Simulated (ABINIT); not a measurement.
# A GW run on BP (F-43m) in ABINIT, with inputs changed

Aim: change inputs of a GW run on BP (F-43m) and see what moves.

Main program and level: ABINIT 10.8.3; PBE and many-body steps on it, plane waves.

## Step 1: Starting point

The structure is cubic, space group F-43m (No. 216). The conventional cell has a = 4.538 Å, b = 4.538 Å, c = 4.538 Å, α = 90.00°, β = 90.00°, γ = 90.00°. Nearest to B lie 4 P at 1.97 Å. Nearest to P lie 4 B at 1.97 Å. Farther neighbours are not listed.

The cell and positions come from the Crystallography Open Database and are kept as given unless a step says otherwise.

## Step 2: Screening, 6×6×6 mesh, 91 bands, screening to 217.7 eV

This step: ABINIT 10.8.3; RPA screening on PBE, plane waves, norm-conserving pseudopotentials.

The RPA dielectric matrix is built and inverted for each q.

The input, run.abi:

```
acell 3*1.0 Angstrom
rprim 
  0.000000000000 2.269000000000 2.269000000000
  2.269000000000 0.000000000000 2.269000000000
  2.269000000000 2.269000000000 0.000000000000
ntypat 2
znucl 5 15
natom 2
typat 1 2
xred 
  0.000000000000 0.000000000000 0.000000000000
  0.250000000000 0.250000000000 0.250000000000
pp_dirpath "pseudos"
pseudos "B.upf, P.upf"
ecut 34
ngkpt 6 6 6
nshiftk 1
shiftk 0 0 0
kptopt 1
chksymbreak 0
istwfk *1
occopt 1
irdwfk 1
optdriver 3
nband 91
ecuteps 8
inclvkb 2
awtr 1
symchi 1
indata_prefix "in"
outdata_prefix "out"
tmpdata_prefix "tmp"
```

Started as:

```console
> OMP_NUM_THREADS=1 mpirun -n 4 abinit run.abi > log
```

The log of the run:

```text
.Version 10.8.3 of ABINIT. v10.8.2 released Aug 2026.

 Symmetries : space group F-4 3 m (#216); Bravais cF (face-center cubic)
[... echo of the input left out ...]
== DATASET  1 ==================================================================
-   mpi_nproc: 4, omp_nthreads: 1 (-1 if OMP is not activated)

--- !DatasetInfo
iteration_state: {dtset: 1, }
dimensions: {natom: 2, nkpt: 16, mband: 91, nsppol: 1, nspinor: 1, nspden: 1, mpw: 1524, }
cutoff_energies: {ecut:  34.0, pawecutdg:  -1.0, }
electrons: {nelect:   8.00000000E+00, charge:   0.00000000E+00, occopt:   1.00000000E+00, tsmear:   1.00000000E-02, }

 SCREENING: Calculation of the susceptibility and dielectric matrices

 Based on a program developped by R.W. Godby, V. Olevano, G. Onida, and L. Reining.
 Incorporated in ABINIT by V. Olevano, G.-M. Rignanese, and M. Torrent.
.Using double precision arithmetic ; gwpc =  8

[... cell and pseudopotentials left out ...]
--------------------------------------------------------------------------------

 ==== K-mesh for the wavefunctions ====
 Number of points in the irreducible wedge :    16
[... list of points left out ...]
 Together with 24 symmetry operations and time-reversal symmetry
 yields   216 points in the full Brillouin Zone.

 ==== Q-mesh for the screening function ====
 Number of points in the irreducible wedge :    16
[... list of points left out ...]
 Together with 24 symmetry operations and time-reversal symmetry
 yields   216 points in the full Brillouin Zone.

 setmesh: FFT mesh size selected  =    24x   24x   24
          total number of points  =        13824

 vcoul_init : cutoff-mode = AUXILIARY_FUNCTION
 q-points for optical limit:   1
     1)      0.000010    0.000020    0.000030

- screening: taking advantage of time-reversal symmetry
- Maximum band index for partially occupied states nbvw = 4
- Remaining bands to be divided among processors   nbcw = 87
- Number of bands treated by each node ~21

 Number of electrons calculated from density =    8.0000; Expected =    8.0000
 average of density, n =  0.050741
 r_s =    1.6757
 omega_plasma =   21.7288 [eV]

 calculating chi0 at frequencies [eV] :
  1    0.000000E+00    0.000000E+00
  2    0.000000E+00    2.172879E+01

--------------------------------------------------------------------------------
  q-point number  1        q = ( 0.000000, 0.000000, 0.000000) [r.l.u.]
--------------------------------------------------------------------------------
[... chi0 elements left out ...]
 For q-point:  0.000010 0.000020 0.000030
  dielectric constant =   9.7362
  dielectric constant without local fields =  10.6501

  Average fulfillment of the sum rule on Im[epsilon] for q-point    1 :     89.78  [%]
[... wings left out ...]
  q-point number  2        q = ( 0.166667, 0.000000, 0.000000) [r.l.u.]
--------------------------------------------------------------------------------
[... chi0 elements left out ...]
  Average fulfillment of the sum rule on Im[epsilon] for q-point    2 :     94.09  [%]

 [... 14 further q-points ...]
```

It took 33 s on 4 MPI ranks of Arm Neoverse V2, shared host; peak memory 0.71 GiB; 2.2 min of CPU time.

This step gave:

```
ε∞ with local fields, on this mesh, along the program's q direction : 9.736
the same without local fields                                       : 10.65
plasma frequency                                                    : 21.73 eV
plane waves in the screening matrix                                 : 169
```

Local fields lower ε∞ by 9 %.

## Step 3: Base

The self-energy is evaluated for the states that the input lists, and the levels follow from it, in one-shot runs by the linearised quasiparticle equation.

This step: G0W0 on PBE, plane waves, norm-conserving pseudopotentials.

run.abi: that of step 2 with these lines changed.

```diff
@@ -23,8 +23,17 @@
 irdwfk 1
-optdriver 3
+optdriver 4
 nband 91
+gwcalctyp 0
+ecutsigx 34
+symsigma 1
+nkptgw 2
+kptgw 
+  0.0000000000 0.0000000000 0.0000000000
+  0.5000000000 0.5000000000 0.0000000000
+bdgw 
+  2 7
+  3 6
 ecuteps 8
-inclvkb 2
-awtr 1
-symchi 1
+irdscr 1
+ppmodel 1
 indata_prefix "in"
```

The log of the run:

```text
.Version 10.8.3 of ABINIT. v10.8.2 released Aug 2026.

 Symmetries : space group F-4 3 m (#216); Bravais cF (face-center cubic)
[... echo of the input left out ...]
== DATASET  1 ==================================================================
-   mpi_nproc: 4, omp_nthreads: 1 (-1 if OMP is not activated)

--- !DatasetInfo
iteration_state: {dtset: 1, }
dimensions: {natom: 2, nkpt: 16, mband: 91, nsppol: 1, nspinor: 1, nspden: 1, mpw: 1524, }
cutoff_energies: {ecut:  34.0, pawecutdg:  -1.0, }
electrons: {nelect:   8.00000000E+00, charge:   0.00000000E+00, occopt:   1.00000000E+00, tsmear:   1.00000000E-02, }

 SIGMA: Calculation of the GW corrections

 Based on a program developped by R.W. Godby, V. Olevano, G. Onida, and L. Reining.
 Incorporated in ABINIT by V. Olevano, G.-M. Rignanese, and M. Torrent.
.Using double precision arithmetic ; gwpc =  8

[... cell and pseudopotentials left out ...]
--------------------------------------------------------------------------------

 ==== K-mesh for the wavefunctions ====
 Number of points in the irreducible wedge :    16
[... list of points left out ...]
 Together with 24 symmetry operations and time-reversal symmetry
 yields   216 points in the full Brillouin Zone.

 ==== Q-mesh for screening function ====
 Number of points in the irreducible wedge :    16
[... list of points left out ...]
 Together with 24 symmetry operations and time-reversal symmetry
 yields   216 points in the full Brillouin Zone.

 vcoul_init : cutoff-mode = AUXILIARY_FUNCTION
 q-points for optical limit:   1
     1)      0.000010    0.000020    0.000030
 setmesh: FFT mesh size selected  =    32x   32x   32
          total number of points  =        32768

 Number of electrons calculated from density =    8.0000; Expected =    8.0000
 average of density, n =  0.050741
 r_s =    1.6757
 omega_plasma =   21.7288 [eV]

 === KS Band Gaps ===
  >>>> For spin  1
   Minimum direct gap =   3.4068 [eV], located at k-point      :   0.0000  0.0000  0.0000
   Fundamental gap    =   1.3473 [eV], Top of valence bands at :   0.0000  0.0000  0.0000
                                       Bottom of conduction at :   0.5000  0.5000  0.0000
 SIGMA fundamental parameters:
 PLASMON POLE MODEL  1
 number of plane-waves for SigmaX                 1459
 number of plane-waves for SigmaC and W            169
 number of plane-waves for wavefunctions          1459
 number of bands                                    91
 number of independent spin polarizations            1
 number of spinorial components                      1
 number of k-points in IBZ                          16
 number of q-points in IBZ                          16
 number of symmetry operations                      24
 number of k-points in BZ                          216
 number of q-points in BZ                          216
 number of frequencies for dSigma/dE                 9
 frequency step for dSigma/dE [eV]                0.25
 number of omega for Sigma on real axis              0
 max omega for Sigma on real axis  [eV]           0.00
 zcut for avoiding poles [eV]                     0.10

 EPSILON^-1 parameters (SCR file):
 dimension of the eps^-1 matrix on file            169
 dimension of the eps^-1 matrix used               169
 number of plane-waves for wavefunctions          1459
 number of bands                                    91
 number of q-points in IBZ                          16
 number of frequencies                               2
 number of real frequencies                          1
 number of imag frequencies                          1

 matrix elements of self-energy operator (all in [eV])

 Perturbative Calculation

--- !SelfEnergy_ee
iteration_state: {dtset: 1, }
kpoint     : [   0.000,    0.000,    0.000, ]
spin       : 1
KS_gap     :    3.407
QP_gap     :    4.272
Delta_QP_KS:    0.865
data: !SigmaeeData |
     Band     E0 <VxcDFT>   SigX SigC(E0)      Z dSigC/dE  Sig(E)    E-E0       E
        2   7.266 -13.300 -15.048   1.007   0.792  -0.263 -13.886  -0.587   6.679
        3   7.266 -13.300 -15.048   1.007   0.792  -0.263 -13.886  -0.587   6.679
        4   7.266 -13.300 -15.048   1.007   0.792  -0.263 -13.886  -0.587   6.679
        5  10.672 -12.025  -7.238  -4.437   0.793  -0.261 -11.747   0.279  10.951
        6  10.672 -12.025  -7.238  -4.437   0.793  -0.261 -11.747   0.279  10.951
        7  10.672 -12.025  -7.238  -4.437   0.793  -0.261 -11.747   0.279  10.951

--- !SelfEnergy_ee
iteration_state: {dtset: 1, }
kpoint     : [   0.500,    0.500,    0.000, ]
spin       : 1
KS_gap     :    5.461
QP_gap     :    6.350
Delta_QP_KS:    0.889
data: !SigmaeeData |
     Band     E0 <VxcDFT>   SigX SigC(E0)      Z dSigC/dE  Sig(E)    E-E0       E
        3   3.152 -12.497 -15.992   2.489   0.773  -0.293 -13.275  -0.778   2.374
        4   3.152 -12.497 -15.992   2.489   0.773  -0.293 -13.275  -0.778   2.374
        5   8.613 -10.826  -6.523  -4.164   0.805  -0.243 -10.715   0.112   8.724
        6   8.933 -10.680  -6.271  -4.205   0.810  -0.235 -10.516   0.164   9.097

== END DATASET(S) ==============================================================
================================================================================

 -outvars: echo values of variables after computation  --------
           etotal      0.0000000000E+00
            nband          91
             nkpt          16
          spgroup         216
 [... the other variables as echoed above ...]

 Calculation completed.
```

Wall time 7.9 s (4 MPI ranks); peak memory 0.75 GiB.

This step gave:

```yaml
g0w0_gap_on_the_points_computed: 2.045 eV
starting_gap_on_the_mesh: 1.347 eV
k_of_the_valence_top: 0, 0, 0
k_of_the_conduction_bottom: 0.5, 0.5, 0
z_at_the_valence_top: 0.792
z_at_the_conduction_bottom: 0.805
least_direct_g0w0_gap_on_the_computed_points: 4.272 eV
```

The gap on the mesh goes from 1.35 eV to 2.04 eV, a correction of +0.70 eV.

## Step 4: Broadening of the poles

run.abi: that of step 3 with these lines changed.

```diff
@@ -38,2 +38,3 @@
 ppmodel 1
+zcut 0.5 eV
 indata_prefix "in"
```

The log of the run:

```text
.Version 10.8.3 of ABINIT. v10.8.2 released Aug 2026.

 Symmetries : space group F-4 3 m (#216); Bravais cF (face-center cubic)
[... echo of the input left out ...]
== DATASET  1 ==================================================================
-   mpi_nproc: 4, omp_nthreads: 1 (-1 if OMP is not activated)

--- !DatasetInfo
iteration_state: {dtset: 1, }
dimensions: {natom: 2, nkpt: 16, mband: 91, nsppol: 1, nspinor: 1, nspden: 1, mpw: 1524, }
cutoff_energies: {ecut:  34.0, pawecutdg:  -1.0, }
electrons: {nelect:   8.00000000E+00, charge:   0.00000000E+00, occopt:   1.00000000E+00, tsmear:   1.00000000E-02, }

 SIGMA: Calculation of the GW corrections

 Based on a program developped by R.W. Godby, V. Olevano, G. Onida, and L. Reining.
 Incorporated in ABINIT by V. Olevano, G.-M. Rignanese, and M. Torrent.
.Using double precision arithmetic ; gwpc =  8

[... cell and pseudopotentials left out ...]
--------------------------------------------------------------------------------

 ==== K-mesh for the wavefunctions ====
 Number of points in the irreducible wedge :    16
[... list of points left out ...]
 Together with 24 symmetry operations and time-reversal symmetry
 yields   216 points in the full Brillouin Zone.

 ==== Q-mesh for screening function ====
 Number of points in the irreducible wedge :    16
[... list of points left out ...]
 Together with 24 symmetry operations and time-reversal symmetry
 yields   216 points in the full Brillouin Zone.

 vcoul_init : cutoff-mode = AUXILIARY_FUNCTION
 q-points for optical limit:   1
     1)      0.000010    0.000020    0.000030
 setmesh: FFT mesh size selected  =    32x   32x   32
          total number of points  =        32768

 Number of electrons calculated from density =    8.0000; Expected =    8.0000
[...]
number of omega for Sigma on real axis              0
 max omega for Sigma on real axis  [eV]           0.00
 zcut for avoiding poles [eV]                     0.50

 EPSILON^-1 parameters (SCR file):
 dimension of the eps^-1 matrix on file            169
 dimension of the eps^-1 matrix used               169
 number of plane-waves for wavefunctions          1459
 number of bands                                    91
 number of q-points in IBZ                          16
 number of frequencies                               2
 number of real frequencies                          1
 number of imag frequencies                          1

 matrix elements of self-energy operator (all in [eV])

 Perturbative Calculation

--- !SelfEnergy_ee
iteration_state: {dtset: 1, }
kpoint     : [   0.000,    0.000,    0.000, ]
spin       : 1
KS_gap     :    3.407
QP_gap     :    4.272
Delta_QP_KS:    0.865
data: !SigmaeeData |
     Band     E0 <VxcDFT>   SigX SigC(E0)      Z dSigC/dE  Sig(E)    E-E0       E
        2   7.266 -13.300 -15.048   1.007   0.792  -0.263 -13.886  -0.587   6.679
        3   7.266 -13.300 -15.048   1.007   0.792  -0.263 -13.886  -0.587   6.679
        4   7.266 -13.300 -15.048   1.007   0.792  -0.263 -13.886  -0.587   6.679
[...]
--- !SelfEnergy_ee
iteration_state: {dtset: 1, }
kpoint     : [   0.500,    0.500,    0.000, ]
spin       : 1
KS_gap     :    5.461
QP_gap     :    6.348
Delta_QP_KS:    0.888
data: !SigmaeeData |
     Band     E0 <VxcDFT>   SigX SigC(E0)      Z dSigC/dE  Sig(E)    E-E0       E
[...]
5   8.613 -10.826  -6.523  -4.164   0.805  -0.243 -10.715   0.112   8.724
        6   8.933 -10.680  -6.271  -4.205   0.810  -0.235 -10.516   0.164   9.097

== END DATASET(S) ==============================================================
================================================================================

 -outvars: echo values of variables after computation  --------
           etotal      0.0000000000E+00
            nband          91
             nkpt          16
          spgroup         216
 [... the other variables as echoed above ...]

 Calculation completed.
```

The job ended after 7.9 s (4 MPI ranks; peak memory 0.75 GiB; 31 s of CPU time).

Numbers from this step:

| Item | Value |
| --- | --- |
| G0W0 gap on the points computed | 2.045 eV |
| starting gap on the mesh | 1.347 eV |
| k of the valence top | 0, 0, 0 |
| k of the conduction bottom | 0.5, 0.5, 0 |
| Z at the valence top | 0.792 |
| Z at the conduction bottom | 0.805 |
| least direct G0W0 gap on the computed points | 4.272 eV |

Against G0W0 in ABINIT (6×6×6 mesh, 91 bands, screening to 217.7 eV, Godby-Needs plasmon pole), the gap moves by +0.000 eV.

## Step 5: Smaller part of the screening matrix

run.abi: that of step 4 with these lines changed.

```diff
@@ -35,6 +35,5 @@
   3 6
-ecuteps 8
+ecuteps 2
 irdscr 1
 ppmodel 1
-zcut 0.5 eV
 indata_prefix "in"
```

The log of the run:

```text
.Version 10.8.3 of ABINIT. v10.8.2 released Aug 2026.

 Symmetries : space group F-4 3 m (#216); Bravais cF (face-center cubic)
[... echo of the input left out ...]
== DATASET  1 ==================================================================
-   mpi_nproc: 4, omp_nthreads: 1 (-1 if OMP is not activated)

--- !DatasetInfo
iteration_state: {dtset: 1, }
dimensions: {natom: 2, nkpt: 16, mband: 91, nsppol: 1, nspinor: 1, nspden: 1, mpw: 1524, }
cutoff_energies: {ecut:  34.0, pawecutdg:  -1.0, }
electrons: {nelect:   8.00000000E+00, charge:   0.00000000E+00, occopt:   1.00000000E+00, tsmear:   1.00000000E-02, }

 SIGMA: Calculation of the GW corrections

 Based on a program developped by R.W. Godby, V. Olevano, G. Onida, and L. Reining.
 Incorporated in ABINIT by V. Olevano, G.-M. Rignanese, and M. Torrent.
.Using double precision arithmetic ; gwpc =  8

[... cell and pseudopotentials left out ...]
--------------------------------------------------------------------------------

 ==== K-mesh for the wavefunctions ====
 Number of points in the irreducible wedge :    16
[... list of points left out ...]
 Together with 24 symmetry operations and time-reversal symmetry
 yields   216 points in the full Brillouin Zone.

 ==== Q-mesh for screening function ====
 Number of points in the irreducible wedge :    16
[... list of points left out ...]
 Together with 24 symmetry operations and time-reversal symmetry
 yields   216 points in the full Brillouin Zone.

 vcoul_init : cutoff-mode = AUXILIARY_FUNCTION
 q-points for optical limit:   1
     1)      0.000010    0.000020    0.000030
 setmesh: FFT mesh size selected  =    32x   32x   32
          total number of points  =        32768

 Number of electrons calculated from density =    8.0000; Expected =    8.0000
[...]
number of omega for Sigma on real axis              0
 max omega for Sigma on real axis  [eV]           0.00
 zcut for avoiding poles [eV]                     0.10

 EPSILON^-1 parameters (SCR file):
 dimension of the eps^-1 matrix on file            169
 dimension of the eps^-1 matrix used                15
 number of plane-waves for wavefunctions          1459
 number of bands                                    91
 number of q-points in IBZ                          16
 number of frequencies                               2
 number of real frequencies                          1
 number of imag frequencies                          1

 matrix elements of self-energy operator (all in [eV])

 Perturbative Calculation

--- !SelfEnergy_ee
iteration_state: {dtset: 1, }
kpoint     : [   0.000,    0.000,    0.000, ]
spin       : 1
KS_gap     :    3.407
QP_gap     :    4.107
Delta_QP_KS:    0.700
data: !SigmaeeData |
     Band     E0 <VxcDFT>   SigX SigC(E0)      Z dSigC/dE  Sig(E)    E-E0       E
        2   7.266 -13.300 -15.048   1.699   0.805  -0.242 -13.340  -0.040   7.226
        3   7.266 -13.300 -15.048   1.699   0.805  -0.242 -13.340  -0.040   7.226
        4   7.266 -13.300 -15.048   1.699   0.805  -0.242 -13.340  -0.040   7.226
[...]
--- !SelfEnergy_ee
iteration_state: {dtset: 1, }
kpoint     : [   0.500,    0.500,    0.000, ]
spin       : 1
KS_gap     :    5.461
QP_gap     :    6.181
Delta_QP_KS:    0.720
data: !SigmaeeData |
     Band     E0 <VxcDFT>   SigX SigC(E0)      Z dSigC/dE  Sig(E)    E-E0       E
[...]
5   8.613 -10.826  -6.523  -3.837   0.813  -0.230 -10.448   0.378   8.991
        6   8.933 -10.680  -6.271  -3.911   0.817  -0.223 -10.273   0.407   9.340

== END DATASET(S) ==============================================================
================================================================================

 -outvars: echo values of variables after computation  --------
           etotal      0.0000000000E+00
            nband          91
             nkpt          16
          spgroup         216
 [... the other variables as echoed above ...]

 Calculation completed.
```

Wall time 2.2 s (4 MPI ranks); peak memory 0.13 GiB; 8.5 s of CPU time.

This step gave:

- G0W0 gap on the points computed: 1.765 eV
- starting gap on the mesh: 1.347 eV
- k of the valence top: 0, 0, 0
- k of the conduction bottom: 0.5, 0.5, 0
- Z at the valence top: 0.805
- Z at the conduction bottom: 0.813
- least direct G0W0 gap on the computed points: 4.107 eV

[end of part 1 of 2]

[Paths, hosts, dates, memory and timing lines, banners, echoed tables and standing remarks are left out of the program output.]

[Logs are printed without paths, hosts, clocks, repeated set-up lines and the standing remarks that a program may print on its own settings, such as how far it seeks lower states.]

[Runs of the session that timed out or met a known fault of the program may be left out.]

[Hosts, paths, dates, database ids (printed as entryN), source tags and the programs' standing remarks are cut or masked in the printed files.]

[G0W0 gaps are taken among the corrected bands and points alone; a level outside them can change the order at an edge.]

[Where the unnamed code stands beside ABINIT at settings called matched, ABINIT's density can come from a denser mesh and the files from another edition; pairs whose starting gaps differed by over 0.03 eV were left out, so agreement reads better than it is.]
